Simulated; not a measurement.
## KI (Pm-3m): phonon inputs changed

Which inputs matter for the phonons of KI (Pm-3m), and which break the run?

Main program and level: unnamed code; DFT LDA, scalar-relativistic, plane waves, PAW; PAW set soft_1.

### 1. Starting point

Symmetry: Pm-3m, No. 221, cubic system. The conventional cell has a = 4.121 Å, b = 4.121 Å, c = 4.121 Å, α = 90.00°, β = 90.00°, γ = 90.00°. Nearest to K lie 8 I at 3.57 Å. Nearest to I lie 8 K at 3.57 Å. Farther neighbours and most contacts between anions are not listed.

### 2. Linear response at the zone centre

The cell comes from relaxations at this level that are not shown. The zone centre comes first: it holds the modes that light can see, as far as symmetry allows. The response to a homogeneous field gives the Born charges and the dielectric tensor, and its change with displacement the Raman tensors.

Input file input.yaml:

```yaml
crystal:
  lattice:
    - [4.1212984288, 0.0, 0.0]
    - [0.0, 4.1212984288, 0.0]
    - [0.0, 0.0, 4.1212984288]
  atoms:
    - { symbol: K, position: [0.0, 0.0, 0.0] }
    - { symbol: I, position: [0.5, 0.5, 0.5] }
kpoints:
  mp_grid: { grid: [8, 8, 8] }
hamiltonian:
  xc: lda
  pseudopotentials: { kind: paw, paw: { folder: soft_1 }, xc_functional: pbe }
scf:
  occupations: { method: fixed }
output:
  eigenvalues: true
phonons:
  method: dfpt
  dielectric: true
  rigid_motions: translations
  raman: true
```

Started as:

```
dft run input.yaml --threads 4 --pin off --max-ram 10240MiB --backend cpu --events-out ev --progress --plain --runs-dir out
```

Numbers of over 12 decimals in the logs are rounded to 6 here.

What it wrote:

```text
Engine: dft, aarch64-unknown-linux-gnu
Pseudopotentials: kind: paw
Pseudopotential: K, paw, valence charge 9, recommended cutoff 420 eV (normal), soft_1/K.paw
Pseudopotential: I, paw, valence charge 17, recommended cutoff 420 eV (normal), soft_1/I.paw
Functional definition: SPW92
  exchange = slater_x
  correlation = pw_c
Crystal: 2 atoms, lattice volume = 70.001 Å³
Basis set: ecut = 420 eV, 1357 PW (Γ), exchange–correlation on 60×60×60 points (8 copies of the dense FFT grid, shifted against one another)
Bands: 17, of which v1, the nominal top of the filled ones, is band 13 counted from 1 (12 counted from 0)
Symmetry: 48 space group operations
k-points: 75 of 512 (irreducible under 8 space group operations, time reversal used)
Non-local potential: K, projectors of the file, l = 0: 3, l = 1: 2, l = 2: 2
Non-local potential: I, projectors of the file, l = 0: 2, l = 1: 2, l = 2: 2, l = 3: 1
PAW form: soft (Blöchl's): semilocal exchange-correlation on the pseudo side does not see the compensation charge
PAW frozen core: K, regenerated for the run's functional, and the local potential with it (the file was generated under x = pbe(κ = 0.804, μ = 0.219515), c = pbe(β = 0.066725))
PAW frozen core: I, regenerated for the run's functional, and the local potential with it (the file was generated under x = pbe(κ = 0.804, μ = 0.219515), c = pbe(β = 0.066725))
PAW one-centre angular grid: K, 110 points (default); XC on 64 Gauss nodes
PAW one-centre angular grid: I, 590 points (default); XC on 64 Gauss nodes
Initial density: superposition of atomic densities (chi_scale 0.1, normalization cell, long waves kept (reshape's long-wave potential 0.00 eV rms))
Initial wavefunctions: pseudopotential atomic-orbital guess
Functional: x = slater, c = lda
SCF iter   1: F=—  HF=-8856.382701 eV  |F-HF|=—  |Δ(HF+E_count)|=         —  Δρ=4.63e-2  dr2=3.00e0  ethr=3.10e-3  ⟨swp⟩=4.1  Hψ=5768  notcnv=0  defer=114
preconditioner: auto → Resta (q_TF=auto, 2.313 Å⁻¹)  ε∞=3.3  [insulator: Δε(μ)=1.805 eV  Ē_g=8.336 eV  n_scr=18 (ndim 8)  ℏωp=12.6 eV  f_vac=0.000  ε∞_Penn≈3.3]
SCF iter   2: F=—  HF=-8855.280237 eV  |F-HF|=—  |Δ(HF+E_count)|=    1.10e0  Δρ=1.55e-2  dr2=4.14e-1  ethr=3.10e-3  ⟨swp⟩=3.1  Hψ=2983  notcnv=0  defer=126
SCF iter   3: F=—  HF=-8855.116559 eV  |F-HF|=—  |Δ(HF+E_count)|=   1.64e-1  Δρ=4.99e-3  dr2=2.25e-2  ethr=1.59e-3  ⟨swp⟩=3.5  Hψ=2441  notcnv=0  defer=136
SCF iter   4: F=—  HF=-8855.113365 eV  |F-HF|=—  |Δ(HF+E_count)|=   3.19e-3  Δρ=1.07e-3  dr2=1.23e-3  ethr=8.66e-5  ⟨swp⟩=3.5  Hψ=2110  notcnv=0  defer=141
SCF iter   5: F=—  HF=-8855.113092 eV  |F-HF|=—  |Δ(HF+E_count)|=   2.73e-4  Δρ=1.93e-4  dr2=2.19e-5  ethr=4.73e-6  ⟨swp⟩=2.0  Hψ=2052  notcnv=0  defer=141
SCF iter   6: F=—  HF=-8855.113113 eV  |F-HF|=—  |Δ(HF+E_count)|=   2.09e-5  Δρ=3.72e-5  dr2=9.49e-7  ethr=8.41e-8  ⟨swp⟩=2.3  Hψ=2429  notcnv=0  defer=138
SCF iter   7: F=—  HF=-8855.113114 eV  |F-HF|=—  |Δ(HF+E_count)|=   9.45e-7  Δρ=4.52e-6  dr2=1.56e-8  ethr=3.65e-9  ⟨swp⟩=3.0  Hψ=2393  notcnv=0  defer=131
SCF iter   8: F=—  HF=-8855.113114 eV  |F-HF|=—  |Δ(HF+E_count)|=   1.50e-9  Δρ=8.62e-7  dr2=4.57e-10  ethr=5.99e-11  ⟨swp⟩=2.0  Hψ=2250  notcnv=0  defer=131
SCF iter   9: F=-8855.113114 eV  HF=-8855.113114 eV  |F-HF|=7.28e-12  |Δ(HF+E_count)|=  3.42e-10  Δρ=1.19e-7  dr2=7.97e-12  ethr=1.00e-12  ⟨swp⟩=12.7  Hψ=9778  notcnv=0
SCF 1 converged in 9 iterations: F = -8855.113114 eV  dr2 = 7.97e-12
  greatest PAW one-centre occupation: 0.999 electrons in one spin orbital (limit 2), on the I atom at site 1 (counted from 0), in its partial waves of l = 2
DFPT response loops at Γ: preconditioner auto → none (the input reference at scf.mixing.eps_inf says where Resta's filter doesn't serve); β = 0.50; Broyden in place of MSR1
── the response to a field inside a basis, on 10×10×10 k-points: an SCF that follows is theirs, and a resumed run solves both again ──
Bands: 14, of which v1, the nominal top of the filled ones, is band 13 counted from 1 (12 counted from 0)
k-points: 35 of 1000
Initial density: handed on by an earlier stage of this run
Initial wavefunctions: pseudopotential atomic-orbital guess (no wavefunctions were taken with the density)
Eigensolver: Dense (35 Hₖ)
SCF iter   1: F=—  HF=-8855.106580 eV  |F-HF|=—  |Δ(HF+E_count)|=         —  Δρ=9.04e-5  dr2=1.23e-6  ethr=1.00e-1
preconditioner: auto → Resta (q_TF=auto, 2.313 Å⁻¹)  ε∞=2.8  [insulator: Δε(μ)=3.657 eV  Ē_g=12.482 eV  n_scr=18 (ndim 8)  ℏωp=16.6 eV  f_vac=0.021  ε∞_Penn≈2.8]
SCF iter   2: F=—  HF=-8855.106581 eV  |F-HF|=—  |Δ(HF+E_count)|=   5.84e-7  Δρ=4.60e-5  dr2=3.18e-7  ethr=4.74e-9
SCF iter   3: F=—  HF=-8855.106581 eV  |F-HF|=—  |Δ(HF+E_count)|=   3.08e-7  Δρ=5.76e-6  dr2=1.21e-8  ethr=1.22e-9
SCF iter   4: F=—  HF=-8855.106581 eV  |F-HF|=—  |Δ(HF+E_count)|=   4.46e-9  Δρ=8.41e-7  dr2=5.49e-10  ethr=4.67e-11
SCF iter   5: F=-8855.106581 eV  HF=-8855.106581 eV  |F-HF|=9.09e-12  |Δ(HF+E_count)|=  2.02e-10  Δρ=1.41e-7  dr2=1.51e-11  ethr=2.11e-12
SCF 1 converged in 5 iterations: F = -8855.106581 eV  dr2 = 1.51e-11
DFPT response loops at Γ: mixed as the last ones told, above
DFPT response loops at Γ: mixed as the last ones told, above
SCF converged after 9 iterations
Free energy (F): -8855.113114 eV
Harris-Foulkes:  -8855.113114 eV  (|F-HF|=7.28e-12)
Internal energy: -8855.113114 eV  (E = F + TS)
E sigma→0 (E₀):  -8855.113114 eV
Fermi energy:    4.893674 eV
--- Per-component energies (eV) ---
  E_band       = -471.542098
  E_kinetic    = 415.286332
  E_local      = -2684.461545  (includes V_loc(G=0)·N_el)
  E_nonlocal   = 138.048566
  E_hartree    = 1150.371405
  E_xc         = -241.228766
  E_vxc        = -276.014858  (∫ρ·V_xc dr)
  E_paw        = -5371.490994  (= ΣΔE_a)
  E_vpaw       = -365.140997  (= ΣTr[D̂ρ^β])
  E_aug_tail   = -0.002457  (compensation charges beyond the density's cutoff)
  E_ewald      = -2262.674346
  E_core_change = 1.038691  (= ΣΔE_core)
  E_smearing   = -0.000000  (= −TS)
  E_closure    = 0.000000  (closes the sum)
  Σ components = -8855.113114   (vs F -8855.113114, Δ=0.00e0)
--- Band table (eV; the first three rows and the last of 75) ---
  k-point 0: bands = [... 9 lower, -6.7266, 4.4536, 4.4536, 4.4536, 8.2159, 9.1788, 9.1788, 13.2545]
  k-point 1: bands = [... 9 lower, -6.6380, 3.9361, 4.4615, 4.4615, 8.6138, 9.2998, 9.6808, 13.1931]
  k-point 2: bands = [... 9 lower, -6.4459, 3.0228, 4.4802, 4.4802, 9.2894, 9.6569, 10.9225, 13.1282]
  k-point 74: bands = [... 9 lower, -6.0075, 2.8036, 2.8036, 2.8036, 10.3878, 10.3878, 10.3878, 13.9785]
--- Phonons (Γ-DFPT): 2 representative perturbations + reference, on 75 of 512 k-points (Σ response iterations 6) ---
  k mesh reduced under 8 symmetry operations, with k and −k counted as one. Each operation leaves every solved perturbation unchanged. A smaller set is not considered because the run solves the response to a homogeneous field
  ASR residual: 1.014e-5 → 0.000e0 eV/Å²; symmetrization residual: 9.463e-6 eV/Å²
  ASR residual per site (eV/Å²): 9.39e-6 1.01e-5
  Γ frequencies (cm⁻¹): 0.00 0.00 0.00 88.12 88.12 88.12
  ε∞ (high-frequency dielectric tensor):
        3.575312     0.000000     0.000000
        0.000000     3.575312     0.000000
        0.000000     0.000000     3.575312
  ε⁰ (static dielectric tensor: ions relaxed, cell fixed):
        8.123367     0.000000     0.000000
        0.000000     8.123367     0.000000
        0.000000     0.000000     8.123367
  ε⁰ − ε∞ (ionic part):
        4.548055     0.000000    -0.000000
        0.000000     4.548055     0.000000
       -0.000000     0.000000     4.548055
  softest optical mode at Γ: 88.12 cm⁻¹; the repairs (sum rule, projections) moved no ω² at Γ by more than (0.68 cm⁻¹)²
  Born effective charges Z* (e; rows j = field, columns β = displacement):
    site 0:
         1.22541    0.00000    0.00000
         0.00000    1.22541    0.00000
        -0.00000    0.00000    1.22541
    site 1:
        -1.22541   -0.00000    0.00000
        -0.00000   -1.22541   -0.00000
         0.00000    0.00000   -1.22541
  Z* charge neutrality: 9.866e-4 e pre-enforcement
  solved inside a basis spanned on kpoints, on 10×10×10 k-points: ε∞ is read to err by 9.6e-3, Z* by 1.8e-2 e (field_mesh: kpoints solves on kpoints); Z* is corrected for what the basis lacks
  Raman tensors (in the event stream and the table raman_tensors.tsv): an entry may err by 1.3e-3 Å², one of the second-order susceptibility by 1.3e-19 pm/V (basis, points and sum rule); their sum over the sites missed zero by 6.397e-21 Å² ahead of its enforcement
  optical modes at Γ without the LO–TO term, one row a degenerate level:
      ω (cm⁻¹)  modes    IR ((D/Å)²/amu)  static Raman (Å⁴/amu)  depolarisation
         88.12      3             3.4772                 0.0000               —
  optical modes at Γ + LO–TO along q̂ = [1.0000, 0.0000, 0.0000]:
      ω (cm⁻¹)  modes    IR ((D/Å)²/amu)  static Raman (Å⁴/amu)  depolarisation
         88.12      2             2.3181                 0.0000               —
        132.83      1             1.1591                 0.0000               —
  optical modes at Γ + LO–TO along q̂ = [0.0000, 1.0000, 0.0000]:
      ω (cm⁻¹)  modes    IR ((D/Å)²/amu)  static Raman (Å⁴/amu)  depolarisation
         88.12      2             2.3181                 0.0000               —
        132.83      1             1.1591                 0.0000               —
  optical modes at Γ + LO–TO along q̂ = [0.0000, 0.0000, 1.0000]:
      ω (cm⁻¹)  modes    IR ((D/Å)²/amu)  static Raman (Å⁴/amu)  depolarisation
         88.12      2             2.3181                 0.0000               —
        132.83      1             1.1591                 0.0000               —
```

Elapsed: 64 s, on 4 threads of Arm Neoverse V1, shared host; peak memory 0.88 GiB; 4.1 min of CPU time.

Numbers from this step:

- gap on the k-mesh: 3.322 eV
- volume per atom: 35.00 Å³
- sum-rule residual before enforcement: 1.01e-5 eV/Å²
- miss of the charge sum rule: 9.87e-4 e
- estimated error of the dielectric tensor: 0.009610
- estimated error of the Born charges: 0.01808 e
- point group: m-3m
- highest optical mode at the zone centre (no LO-TO term): 88.12 cm⁻¹
- lowest optical zone-centre mode: 88.12 cm⁻¹
- mean high-frequency dielectric constant: 3.575
- largest Born charge (third of the trace): 1.225 e
- mean static dielectric constant: 8.123
- top of the zone-centre spectrum with the field: 132.8 cm⁻¹

Without the LO-TO term. Patterns of degenerate modes are one choice out of their space. The modes at Γ (shares of kinetic energy by element, %):

| mode | frequency (cm⁻¹) | symmetry | K % | I % |
| --- | --- | --- | --- | --- |
| 1 | 0.0 | acoustic | 24 | 76 |
| 2 | 0.0 | acoustic | 24 | 76 |
| 3 | 0.0 | acoustic | 24 | 76 |
| 4 | 88.1 | T1u | 76 | 24 |
| 5 | 88.1 | T1u | 76 | 24 |
| 6 | 88.1 | T1u | 76 | 24 |

Displacements in mode 4 (88.1 cm⁻¹), the largest set to 1:
```
K1   0.00  0.00  1.00
I2   0.00  0.00 -0.31
```

Before it was imposed, the acoustic sum rule was missed by 1.0e-5 eV/Å² and the charge sum rule by 9.9e-4 e. Small misses are needed for a sound result but don't prove that mesh and cutoff are converged. The lowest optical mode is real, 88.1 cm⁻¹.

### 3. Response at finite wavevector

Stability and thermal properties need the whole zone. Linear response on a 4×4×4 q mesh gives force constants as far as a supercell of that size would, and the tensors from the zone-centre run are typed in so that the long-range dipole term is interpolated apart.

input.yaml, the sections that differ from step 2:

```yaml
phonons:
  method: dfpt
  qmesh: [4, 4, 4]
  temperatures: { t_max: 1000, t_step: 50 }
  qpath:
    path:
      - [[0.0, 0.0, 0.0], [0.0, 0.5, 0.0], [0.5, 0.5, 0.0], [0.0, 0.0, 0.0], [0.5, 0.5, 0.5], [0.0, 0.5, 0.0]]
      - [[0.5, 0.5, 0.5], [0.5, 0.5, 0.0]]
    npoints: 10
  non_analytic_term:
    high_frequency_dielectric_tensor: [[3.5753, 0.0, 0.0], [0.0, 3.5753, 0.0], [0.0, 0.0, 3.5753]]
    born_effective_charges:
      - { species: K, tensor: [[1.2254, 0.0, 0.0], [0.0, 1.2254, 0.0], [0.0, 0.0, 1.2254]] }
      - { species: I, tensor: [[-1.2254, 0.0, 0.0], [0.0, -1.2254, 0.0], [0.0, 0.0, -1.2254]] }
    source: "zone-centre run at this cell"
# crystal, kpoints, hamiltonian, scf, output: as in step 2
```

What it wrote:

```text
[...]
Crystal: 2 atoms, lattice volume = 70.001 Å³
Basis set: ecut = 420 eV, 1357 PW (Γ), exchange–correlation on 60×60×60 points (8 copies of the dense FFT grid, shifted against one another)
Bands: 17, of which v1, the nominal top of the filled ones, is band 13 counted from 1 (12 counted from 0)
Symmetry: 48 space group operations
k-points: 35 of 512
[...]
SCF iter   1: F=—  HF=-8856.382678 eV  |F-HF|=—  |Δ(HF+E_count)|=         —  Δρ=4.63e-2  dr2=3.00e0  ethr=3.10e-3  ⟨swp⟩=4.2  Hψ=2695  notcnv=0  defer=51
[...]
SCF iter   9: F=-8855.113114 eV  HF=-8855.113114 eV  |F-HF|=1.27e-11  |Δ(HF+E_count)|=  4.35e-10  Δρ=1.23e-7  dr2=8.65e-12  ethr=1.00e-12  ⟨swp⟩=10.9  Hψ=4815  notcnv=0
SCF 1 converged in 9 iterations: F = -8855.113114 eV  dr2 = 8.65e-12
[...]
NSCF: frozen V_eff on 35 k-points
[...]
DFPT response loops at q = (0, 0, 0) (fractional): preconditioner auto → none (the input reference at scf.mixing.eps_inf says where Resta's filter doesn't serve); β = 0.50; Broyden in place of MSR1
[...]
SCF converged after 9 iterations
Free energy (F): -8855.113114 eV
[...]
Internal energy: -8855.113114 eV  (E = F + TS)
E sigma→0 (E₀):  -8855.113114 eV
Fermi energy:    4.893674 eV
[...]
--- Band table (eV; the first three rows and the last of 35) ---
  k-point 0: bands = [... 9 lower, -6.7266, 4.4536, 4.4536, 4.4536, 8.2159, 9.1788, 9.1788, 13.2545]
  k-point 1: bands = [... 9 lower, -6.6380, 3.9361, 4.4615, 4.4615, 8.6138, 9.2998, 9.6808, 13.1931]
  k-point 2: bands = [... 9 lower, -6.4459, 3.0228, 4.4802, 4.4802, 9.2894, 9.6569, 10.9225, 13.1282]
  k-point 34: bands = [... 9 lower, -6.0075, 2.8036, 2.8036, 2.8036, 10.3878, 10.3878, 10.3878, 13.9785]
--- Phonons (Γ-DFPT): 2 representative perturbations + reference (Σ response iterations 6) ---
  ASR residual: 1.186e-5 → 0.000e0 eV/Å²; symmetrization residual: 4.855e-6 eV/Å²
  ASR residual per site (eV/Å²): 3.63e-6 1.19e-5
  Γ frequencies (cm⁻¹): 0.00 0.00 0.00 88.12 88.12 88.12
--- Phonons (arbitrary-q DFPT): 10 irreducible q on the 4×4×4 mesh ---
  q = [0.0000, 0.0000, 0.0000] (star 1, of the zone-centre solve; hermiticity 1.14e-5, symmetrization 1.06e-10): 0.00 0.00 0.00 88.12 88.12 88.12
  q = [0.0000, 0.0000, 0.2500] (star 6, 4 solved perturbations in 640 linear systems a pass and spin channel, the states on 200 of 512 k-point pairs; hermiticity 2.11e-6, symmetrization 2.32e-11): 24.08 24.08 58.91 81.87 81.87 135.44
[...]
q = [0.0000, 0.2500, -0.5000] (star 12, 6 solved perturbations on 200 of 512 k-point pairs; hermiticity 1.53e-6, symmetrization 6.17e-13): 33.60 61.03 70.40 71.41 95.77 117.77
[...]
sum rule: each row above includes the acoustic sum rule's correction from the zone centre's row sums; it moved no ω² by more than (0.16 cm⁻¹)²
  mesh force constants: q→R imaginary residual 1.56e-18; ASR residual 1.186e-5 → 0.000e0 eV/Å²; symmetrization residual 4.441e-16 eV/Å²
  interpolated dispersion: 63 rows × 6 modes
  density of states and harmonic sums: on the 16×16×16 q-mesh, interpolated from the force constants of a 4×4×4 supercell (with the dipole–dipole term of supplied tensors)
  largest difference from the sums on the solved wave vectors: F 1.17e-2 eV, S 1.57e-5 and C_V 3.97e-6 eV/K
  zero-point energy: 0.028164 eV/cell   skipped modes (ω ≤ 0): 3   left out of the sums: 1.22e-4 of the cell's modes: C_V's classical limit lies that fraction below 3 k_B per atom; for a crystal, a wire or a layer, F and S can be off by more, and a phonons.interpolated_qmesh denser along its periods is the remedy for the sampling
```

Wall time 2.7 min (4 threads); peak memory 1.2 GiB.

Numbers from this step:

```
sum-rule residual before enforcement                    : 1.19e-5 eV/Å²
lowest frequency on the path                            : 0 cm⁻¹
highest frequency on the path or at a solved wavevector : 137.5 cm⁻¹
mean frequency                                          : 75.7 cm⁻¹
Debye temperature (second moment)                       : 149 K
logarithmic mean frequency                              : 70.4 cm⁻¹
lowest mode on the q mesh (acoustic modes at Γ apart)   : 24.08 cm⁻¹
zero-point energy per atom                              : 14.08 meV
heat capacity at 300 K                                  : 24.64 J/(mol atoms K)
vibrational entropy at 300 K                            : 52.19 J/(mol atoms K)
```

Frequencies (cm⁻¹) solved at each irreducible wavevector; negative means imaginary. Frequencies by wavevector, by row:

| q in reciprocal lattice units | star | mode 1 | mode 2 | mode 3 | mode 4 | mode 5 | mode 6 |
| --- | --- | --- | --- | --- | --- | --- | --- |
| 0 0 0 | 1 | 0 | 0 | 0 | 88.1 | 88.1 | 88.1 |
| 0 0 0.25 | 6 | 24.1 | 24.1 | 58.9 | 81.9 | 81.9 | 135.4 |
| 0 0 -0.5 | 3 | 37.9 | 37.9 | 73.1 | 73.1 | 81.9 | 137.5 |
| 0 0.25 0.25 | 12 | 28.6 | 50.3 | 66.7 | 77.2 | 98.8 | 113.9 |
| 0 0.25 -0.5 | 12 | 33.6 | 61 | 70.4 | 71.4 | 95.8 | 117.8 |
| 0 -0.5 -0.5 | 3 | 28.1 | 65.7 | 65.7 | 69.7 | 108.4 | 108.4 |
| 0.25 0.25 0.25 | 8 | 54.5 | 54.5 | 66.9 | 94.2 | 94.2 | 101.4 |
| 0.25 0.25 -0.5 | 12 | 58.9 | 59.5 | 68.7 | 88.5 | 94.4 | 109.4 |
| 0.25 -0.5 -0.5 | 6 | 57.5 | 68.7 | 68.7 | 88 | 105.4 | 105.4 |
| -0.5 -0.5 -0.5 | 1 | 71.6 | 71.6 | 71.6 | 102.4 | 102.4 | 102.4 |

Symmetry leaves 10 wavevectors to solve. The lowest mode among them, the acoustic zeros apart, lies at q = (0, 0, 0.25) and is real, 24.1 cm⁻¹.

### 4. Test: one atom moved

The change under test: one atom moved. Away from rest the second derivatives are not those of a minimum. Against the base run the input also has no typed dielectric and Born tensors, no q mesh and a cap on SCF iterations.

input.yaml, the sections that differ from step 3:

```yaml
crystal:
  lattice:
    - [4.1212984288, 0.0, 0.0]
    - [0.0, 4.1212984288, 0.0]
    - [0.0, 0.0, 4.1212984288]
  atoms:
    - { symbol: K, position: [0.0194113582, 0.0, 0.0] }
    - { symbol: I, position: [0.5, 0.5, 0.5] }
scf:
  occupations: { method: fixed }
  max_iter: 60
phonons:
  method: dfpt
# kpoints, hamiltonian, output: as in step 3
```

What it wrote:

```text
zone centre: on kpoints.mp_grid the ground state, and the responses unless they are solved on pairs of k-points, stand on 125 of the mesh's 512 k-points, reduced under 4 symmetry operations, with k and −k counted as one. Each operation leaves every solved displacement unchanged or reverses it
[...]
Crystal: 2 atoms, lattice volume = 70.001 Å³
Basis set: ecut = 420 eV, 1357 PW (Γ), exchange–correlation on 60×60×60 points (8 copies of the dense FFT grid, shifted against one another)
Bands: 17, of which v1, the nominal top of the filled ones, is band 13 counted from 1 (12 counted from 0)
Symmetry: 8 space group operations
k-points: 125 of 512 (irreducible under 4 space group operations, time reversal used)
[...]
SCF iter   1: F=—  HF=-8856.380033 eV  |F-HF|=—  |Δ(HF+E_count)|=         —  Δρ=4.63e-2  dr2=3.00e0  ethr=3.10e-3  ⟨swp⟩=4.2  Hψ=9674  notcnv=0  defer=193
[...]
SCF iter   9: F=-8855.110381 eV  HF=-8855.110381 eV  |F-HF|=5.46e-12  |Δ(HF+E_count)|=  4.29e-10  Δρ=2.43e-7  dr2=3.32e-11  ethr=1.00e-12  ⟨swp⟩=13.4  Hψ=17183  notcnv=0
SCF 1 converged in 9 iterations: F = -8855.110381 eV  dr2 = 3.32e-11
[...]
SCF converged after 9 iterations
Free energy (F): -8855.110381 eV
[...]
Internal energy: -8855.110381 eV  (E = F + TS)
E sigma→0 (E₀):  -8855.110381 eV
Fermi energy:    4.892036 eV
[...]
--- Band table (eV; the first three rows and the last of 125) ---
  k-point 0: bands = [... 9 lower, -6.7254, 4.4502, 4.4522, 4.4522, 8.2157, 9.1759, 9.1922, 13.2495]
  k-point 1: bands = [... 9 lower, -6.6368, 3.9350, 4.4592, 4.4599, 8.6135, 9.3075, 9.6804, 13.1845]
  k-point 2: bands = [... 9 lower, -6.4445, 3.0224, 4.4780, 4.4800, 9.2884, 9.6602, 10.9182, 13.1200]
  k-point 124: bands = [... 9 lower, -6.0090, 2.8041, 2.8041, 2.8043, 10.3829, 10.3829, 10.3917, 13.9854]
[...]
ASR residual: 8.494e-5 → 0.000e0 eV/Å²; symmetrization residual: 1.370e-6 eV/Å²
  ASR residual per site (eV/Å²): 8.49e-5 8.40e-5
  Γ frequencies (cm⁻¹): 0.00 0.00 0.00 88.30 89.18 89.18
  non-analytic LO–TO correction: not included (Born effective charges unavailable; polar crystals: no LO–TO splitting at Γ)
```

The job ended after 18 s (4 threads; peak memory 0.73 GiB).

The run finished. A setting was moved off its sound value on purpose, so it serves as a test and not as the result.

The fault put into the input: an atom off its rest position.

(Continued in part 2 of 3.)

[Logs are printed without paths, hosts, clocks, repeated set-up lines and the standing remarks that a program may print on its own settings, such as how far it seeks lower states.]

[Hosts, paths, dates, database ids (printed as entryN), source tags and the programs' standing remarks are cut or masked in the printed files.]
